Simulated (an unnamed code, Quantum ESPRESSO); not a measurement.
## TaRu (Pm-3m): faulty phonon inputs

Aim: a sound run on TaRu (Pm-3m), then inputs with one fault each.

Method: DFT LDA, scalar-relativistic, plane waves, JTH PAW pseudopotentials, in Quantum ESPRESSO 7.5.

## Step 1: Set-up

It takes space group Pm-3m (No. 221, cubic). The conventional cell has a = 3.117 Å, b = 3.117 Å, c = 3.117 Å, α = 90.00°, β = 90.00°, γ = 90.00°. Ta has 8 Ru at 2.70 Å nearest. Ru has 8 Ta at 2.70 Å nearest. Farther neighbours are not listed.

## Step 2: Ground state

The response is built on this ground state, so it is converged far tighter than an energy would need. Occupations are smeared.

File scf.in:

```
&control
   calculation = 'scf'
   prefix = 'x'
   outdir = './tmp'
   pseudo_dir = './pseudo'
   tprnfor = .true.
   tstress = .true.
/
&system
   ibrav = 1
   celldm(1) = 5.8903102
   nat = 2
   ntyp = 2
   ecutwfc = 40.0
   ecutrho = 200.0
   occupations = 'smearing'
   smearing = 'mv'
   degauss = 0.02
/
&electrons
   conv_thr = 1.0d-12
   mixing_beta = 0.7
   electron_maxstep = 100
/
ATOMIC_SPECIES
 Ta    180.9479  Ta.upf
 Ru    101.0700  Ru.upf
ATOMIC_POSITIONS crystal
 Ta     0.500000000   0.500000000   0.500000000
 Ru     0.000000000   0.000000000   0.000000000
K_POINTS automatic
 12 12 12 0 0 0
```

Command:

```sh
$ OMP_NUM_THREADS=1 mpirun -n 4 pw.x -nk 4 -in scf.in > scf.out
```

The program printed:

```text
[banners, grids, parts of the stress and lines that vanish by symmetry left out]
Program PWSCF v.7.5
     file Ta.upf: wavefunction(s)  5S 6S 5P 6P 5D 0D renormalized
     file Ru.upf: wavefunction(s)  4P 0P 4D 0D renormalized
[...]
kinetic-energy cutoff     =      40.0000  Ry
     charge density cutoff     =     200.0000  Ry
     scf convergence threshold =      1.0E-12
[...]
Exchange-correlation= SLA PW NOGX NOGC
                           (   1   4   0   0   0   0   0)
[...]
48 Sym. Ops., with inversion, found
[...]
number of k points=    84  Marzari-Vanderbilt smearing, width (Ry)=  0.0200
[...]
End of self-consistent calculation
[...]
the Fermi energy is    22.4589 ev
!    total energy              =   -1131.52609720 Ry
[...]
convergence has been achieved in  13 iterations
[...]
atom    1 type  1   force =     0.00000000    0.00000000    0.00000000
     atom    2 type  2   force =     0.00000000    0.00000000    0.00000000
     Total force =     0.000000     Total SCF correction =     0.000000
[...]
total   stress  (Ry/bohr**3)                   (kbar)     P=        1.23
[...]
XML data file, charge density, pseudopotentials, collected wavefunctions

   JOB DONE.
```

Elapsed: 7 s, on 4 MPI ranks of Arm Neoverse V2, shared host; 27 s of CPU time.

Read from the output:

| Property | Result |
| --- | --- |
| volume per atom | 15.14 Å³ |
| pressure | 0.123 GPa |
| gap on the k-mesh | 0 eV |

The cell stands at 0.12 GPa, close enough for phonons.

## Step 3: Zone-centre response

At q = 0 one unit cell holds all displacements; symmetry groups them into irreducible representations that are solved one by one. With smeared occupations no response to a homogeneous field can be asked.

File ph.in:

```
phonons
&inputph
   prefix = 'x'
   outdir = './tmp'
   fildyn = 'g.dyn'
   tr2_ph = 1.0d-18
   alpha_mix(1) = 0.4
   nmix_ph = 8
/
0.000000000 0.000000000 0.000000000
```

Command:

```sh
$ OMP_NUM_THREADS=1 mpirun -n 4 ph.x -nk 4 -in ph.in > ph.out
```

The program printed:

```text
[banners, grids, parts of the stress and lines that vanish by symmetry left out]
[banner, memory and clock lines left out]
Program PHONON v.7.5

     ./tmp/x.save/

     file Ta.upf: wavefunction(s)  5S 6S 5P 6P 5D 0D renormalized
     file Ru.upf: wavefunction(s)  4P 0P 4D 0D renormalized

     IMPORTANT: XC functional enforced from input :
     Exchange-correlation= PW
                           (   1   4   0   0   0   0   0)
     Any further DFT definition will be discarded
     Please, verify this is what you really want

     G-vector sticks info

     Check: negative core charge=   -0.000019
     Reading collected, re-writing distributed wavefunctions in ./tmp/

     Number and degeneracy of irreps per q-point
       N         xq(1)         xq(2)         xq(3)   N irreps
       1   0.000000000   0.000000000   0.000000000       2
        3   3

     Calculation of q =    0.0000000   0.0000000   0.0000000

     phonons

     bravais-lattice index     =            1
     lattice parameter (alat)  =       5.8903  a.u.
     unit-cell volume          =     204.3688 (a.u.)^3
     number of atoms/cell      =            2
     number of atomic types    =            2
     kinetic-energy cut-off    =      40.0000  Ry
     charge density cut-off    =     200.0000  Ry
     convergence threshold     =      1.0E-18
     beta                      =       0.4000
     number of iterations used =            8
     Exchange-correlation= PW
                           (   1   4   0   0   0   0   0)

     celldm(1)=    5.89031  celldm(2)=    0.00000  celldm(3)=    0.00000
     celldm(4)=    0.00000  celldm(5)=    0.00000  celldm(6)=    0.00000

     crystal axes: (cart. coord. in units of alat)
               a(1) = (  1.0000  0.0000  0.0000 )
               a(2) = (  0.0000  1.0000  0.0000 )
               a(3) = (  0.0000  0.0000  1.0000 )

     reciprocal axes: (cart. coord. in units 2 pi/alat)
               b(1) = (  1.0000  0.0000  0.0000 )
               b(2) = (  0.0000  1.0000  0.0000 )
               b(3) = (  0.0000  0.0000  1.0000 )

     Atoms inside the unit cell:

     Cartesian axes

     site n.  atom      mass           positions (alat units)
        1  Ta    180.9479   tau(    1) = (    0.50000    0.50000    0.50000  )
        2  Ru    101.0700   tau(    2) = (    0.00000    0.00000    0.00000  )

     Computing dynamical matrix for
                    q = (   0.0000000   0.0000000   0.0000000 )

     49 Sym.Ops. (with q -> -q+G )

     G cutoff =  175.7707  (   9771 G-vectors)     FFT grid: ( 27, 27, 27)
     G cutoff =  140.6166  (   6979 G-vectors)  smooth grid: ( 24, 24, 24)

     number of k points=    84  Marzari-Vanderbilt smearing, width (Ry)=  0.0200
                       cart. coord. in units 2pi/alat
        k(    1) = (   0.0000000   0.0000000   0.0000000), wk =   0.0011574
        k(    2) = (   0.0000000   0.0000000   0.0833333), wk =   0.0069444
        k(    3) = (   0.0000000   0.0000000   0.1666667), wk =   0.0069444
        [... further k-points left out ...]

     PseudoPot. # 1 for Ta read from file:
     ./pseudo/Ta.upf
     Pseudo is Projector augmented-wave + core cor, Zval = 13.0
     Shape of augmentation charge: SINC**2
     Using radial grid of 1120 points,  6 beta functions with:
                l(1) =   0
                l(2) =   0
                l(3) =   1
                l(4) =   1
                l(5) =   2
                l(6) =   2
     Q(r) pseudized with 0 coefficients

     PseudoPot. # 2 for Ru read from file:
     ./pseudo/Ru.upf
     Pseudo is Projector augmented-wave + core cor, Zval = 16.0
     Shape of augmentation charge: SINC**2
     Using radial grid of 1080 points,  6 beta functions with:
                l(1) =   0
                l(2) =   0
                l(3) =   1
                l(4) =   1
                l(5) =   2
                l(6) =   2
     Q(r) pseudized with 0 coefficients

     Mode symmetry, O_h (m-3m)  point group:

     Atomic displacements:
     There are    2 irreducible representations

     Representation     1      3 modes -  To be done

     Representation     2      3 modes -  To be done

     Alpha used in Ewald sum =   1.9000

     Representation #   1 modes #   1   2   3

     Self-consistent Calculation
      thresh= 1.000E-02 alpha_mix =  0.400 |ddv_scf|^2 =  1.873E-05
      thresh= 4.327E-04 alpha_mix =  0.400 |ddv_scf|^2 =  6.567E-07
      thresh= 8.104E-05 alpha_mix =  0.400 |ddv_scf|^2 =  4.210E-08
      thresh= 2.052E-05 alpha_mix =  0.400 |ddv_scf|^2 =  4.700E-10
      thresh= 2.168E-06 alpha_mix =  0.400 |ddv_scf|^2 =  6.561E-12
      thresh= 2.562E-07 alpha_mix =  0.400 |ddv_scf|^2 =  1.493E-12
      thresh= 1.222E-07 alpha_mix =  0.400 |ddv_scf|^2 =  1.002E-14
      thresh= 1.001E-08 alpha_mix =  0.400 |ddv_scf|^2 =  1.609E-16
      thresh= 1.268E-09 alpha_mix =  0.400 |ddv_scf|^2 =  2.989E-17
      thresh= 5.467E-10 alpha_mix =  0.400 |ddv_scf|^2 =  7.874E-20

     End of self-consistent calculation

     Convergence has been achieved

     Representation #   2 modes #   4   5   6

     Self-consistent Calculation
      thresh= 1.000E-02 alpha_mix =  0.400 |ddv_scf|^2 =  7.328E-06
      thresh= 2.707E-04 alpha_mix =  0.400 |ddv_scf|^2 =  2.884E-07
      thresh= 5.371E-05 alpha_mix =  0.400 |ddv_scf|^2 =  1.497E-08
      thresh= 1.224E-05 alpha_mix =  0.400 |ddv_scf|^2 =  1.842E-10
      thresh= 1.357E-06 alpha_mix =  0.400 |ddv_scf|^2 =  2.941E-12
      thresh= 1.715E-07 alpha_mix =  0.400 |ddv_scf|^2 =  7.044E-13
      thresh= 8.393E-08 alpha_mix =  0.400 |ddv_scf|^2 =  5.802E-15
      thresh= 7.617E-09 alpha_mix =  0.400 |ddv_scf|^2 =  1.352E-16
      thresh= 1.163E-09 alpha_mix =  0.400 |ddv_scf|^2 =  2.114E-17
      thresh= 4.598E-10 alpha_mix =  0.400 |ddv_scf|^2 =  1.370E-19

     End of self-consistent calculation

     Convergence has been achieved

     Number of q in the star =    1
     List of q in the star:
          1   0.000000000   0.000000000   0.000000000

     Diagonalizing the dynamical matrix

     q = (    0.000000000   0.000000000   0.000000000 )

 **************************************************************************
     freq (    1) =       0.091931 [THz] =       3.066475 [cm-1]
     freq (    2) =       0.091931 [THz] =       3.066475 [cm-1]
     freq (    3) =       0.091931 [THz] =       3.066475 [cm-1]
     freq (    4) =       4.325671 [THz] =     144.288851 [cm-1]
     freq (    5) =       4.325671 [THz] =     144.288851 [cm-1]
     freq (    6) =       4.325671 [THz] =     144.288851 [cm-1]
 **************************************************************************

     Mode symmetry, O_h (m-3m)  point group:

     freq (   1-   3) =          3.1  [cm-1]   --> T_1u G_15  G_4- I
     freq (   4-   6) =        144.3  [cm-1]   --> T_1u G_15  G_4- I
```

Run time: 1.9 min. Hardware: 4 MPI ranks; 7.5 min of CPU time.

Read from the output:

```
largest acoustic frequency at the zone centre before the sum rule : 3.07 cm⁻¹
highest optical zone-centre mode (no LO-TO term)                  : 144.3 cm⁻¹
lowest optical zone-centre mode                                   : 144.3 cm⁻¹
```

The acoustic modes at Γ come out as far as 3.1 cm⁻¹ from zero, where they should vanish, a small numerical error.

## Step 4: Self-consistent run for the response: a meta-GGA with ultrasoft or PAW files

scf.in, as its differences from that of step 2:

```diff
@@ -15,2 +15,3 @@
    ecutrho = 200.0
+   input_dft = 'tpss'
    occupations = 'smearing'
@@ -20,5 +21,5 @@
 &electrons
-   conv_thr = 1.0d-12
+   conv_thr = 1.0d-10
    mixing_beta = 0.7
-   electron_maxstep = 100
+   electron_maxstep = 60
 /
```

Command:

```sh
$ OMP_NUM_THREADS=1 mpirun -n 4 pw.x -nk 4 -in scf.in > scf.out
```

The program printed:

```text
[banner, memory and clock lines left out]
Program PWSCF v.7.5

     file Ta.upf: wavefunction(s)  5S 6S 5P 6P 5D 0D renormalized
     file Ru.upf: wavefunction(s)  4P 0P 4D 0D renormalized

     IMPORTANT: XC functional enforced from input :
     Exchange-correlation= TPSS
                           (   0   0   0   0   0   1   0)
     Any further DFT definition will be discarded
     Please, verify this is what you really want

 %%%%%%%%%%%%%%%%%%%%%%%%%%%%%%%%%%%%%%%%%%%%%%%%%%%%%%%%%%%%%%%%%%%%%%%%%%%%%%
     Error in routine setup (1):
     Meta-GGA not implemented with USPP/PAW
 %%%%%%%%%%%%%%%%%%%%%%%%%%%%%%%%%%%%%%%%%%%%%%%%%%%%%%%%%%%%%%%%%%%%%%%%%%%%%%

     stopping ...
[abort message of the MPI launcher left out]
[abort message of the MPI launcher left out]
```

It took 0.69 s on 4 MPI ranks.

The program refused the input: “Error in routine setup (1)”.

The fault: a meta-GGA with ultrasoft or PAW files.

pw.x runs meta-GGAs with norm-conserving files alone.

## Step 5: Results

```json
{
  "A meta-GGA with ultrasoft or PAW files (pw.x)": "refused: Error in routine setup (1)"
}
```

**Reading.** An error message ends the chain for a meta-GGA with ultrasoft or PAW files.

[Host names and launcher messages were left out of these logs when they were recorded.]

[Logs are printed without paths, hosts, clocks, repeated set-up lines and the standing remarks that a program may print on its own settings, such as how far it seeks lower states.]

[Hosts, paths, dates, database ids (printed as entryN), source tags and the programs' standing remarks are cut or masked in the printed files.]
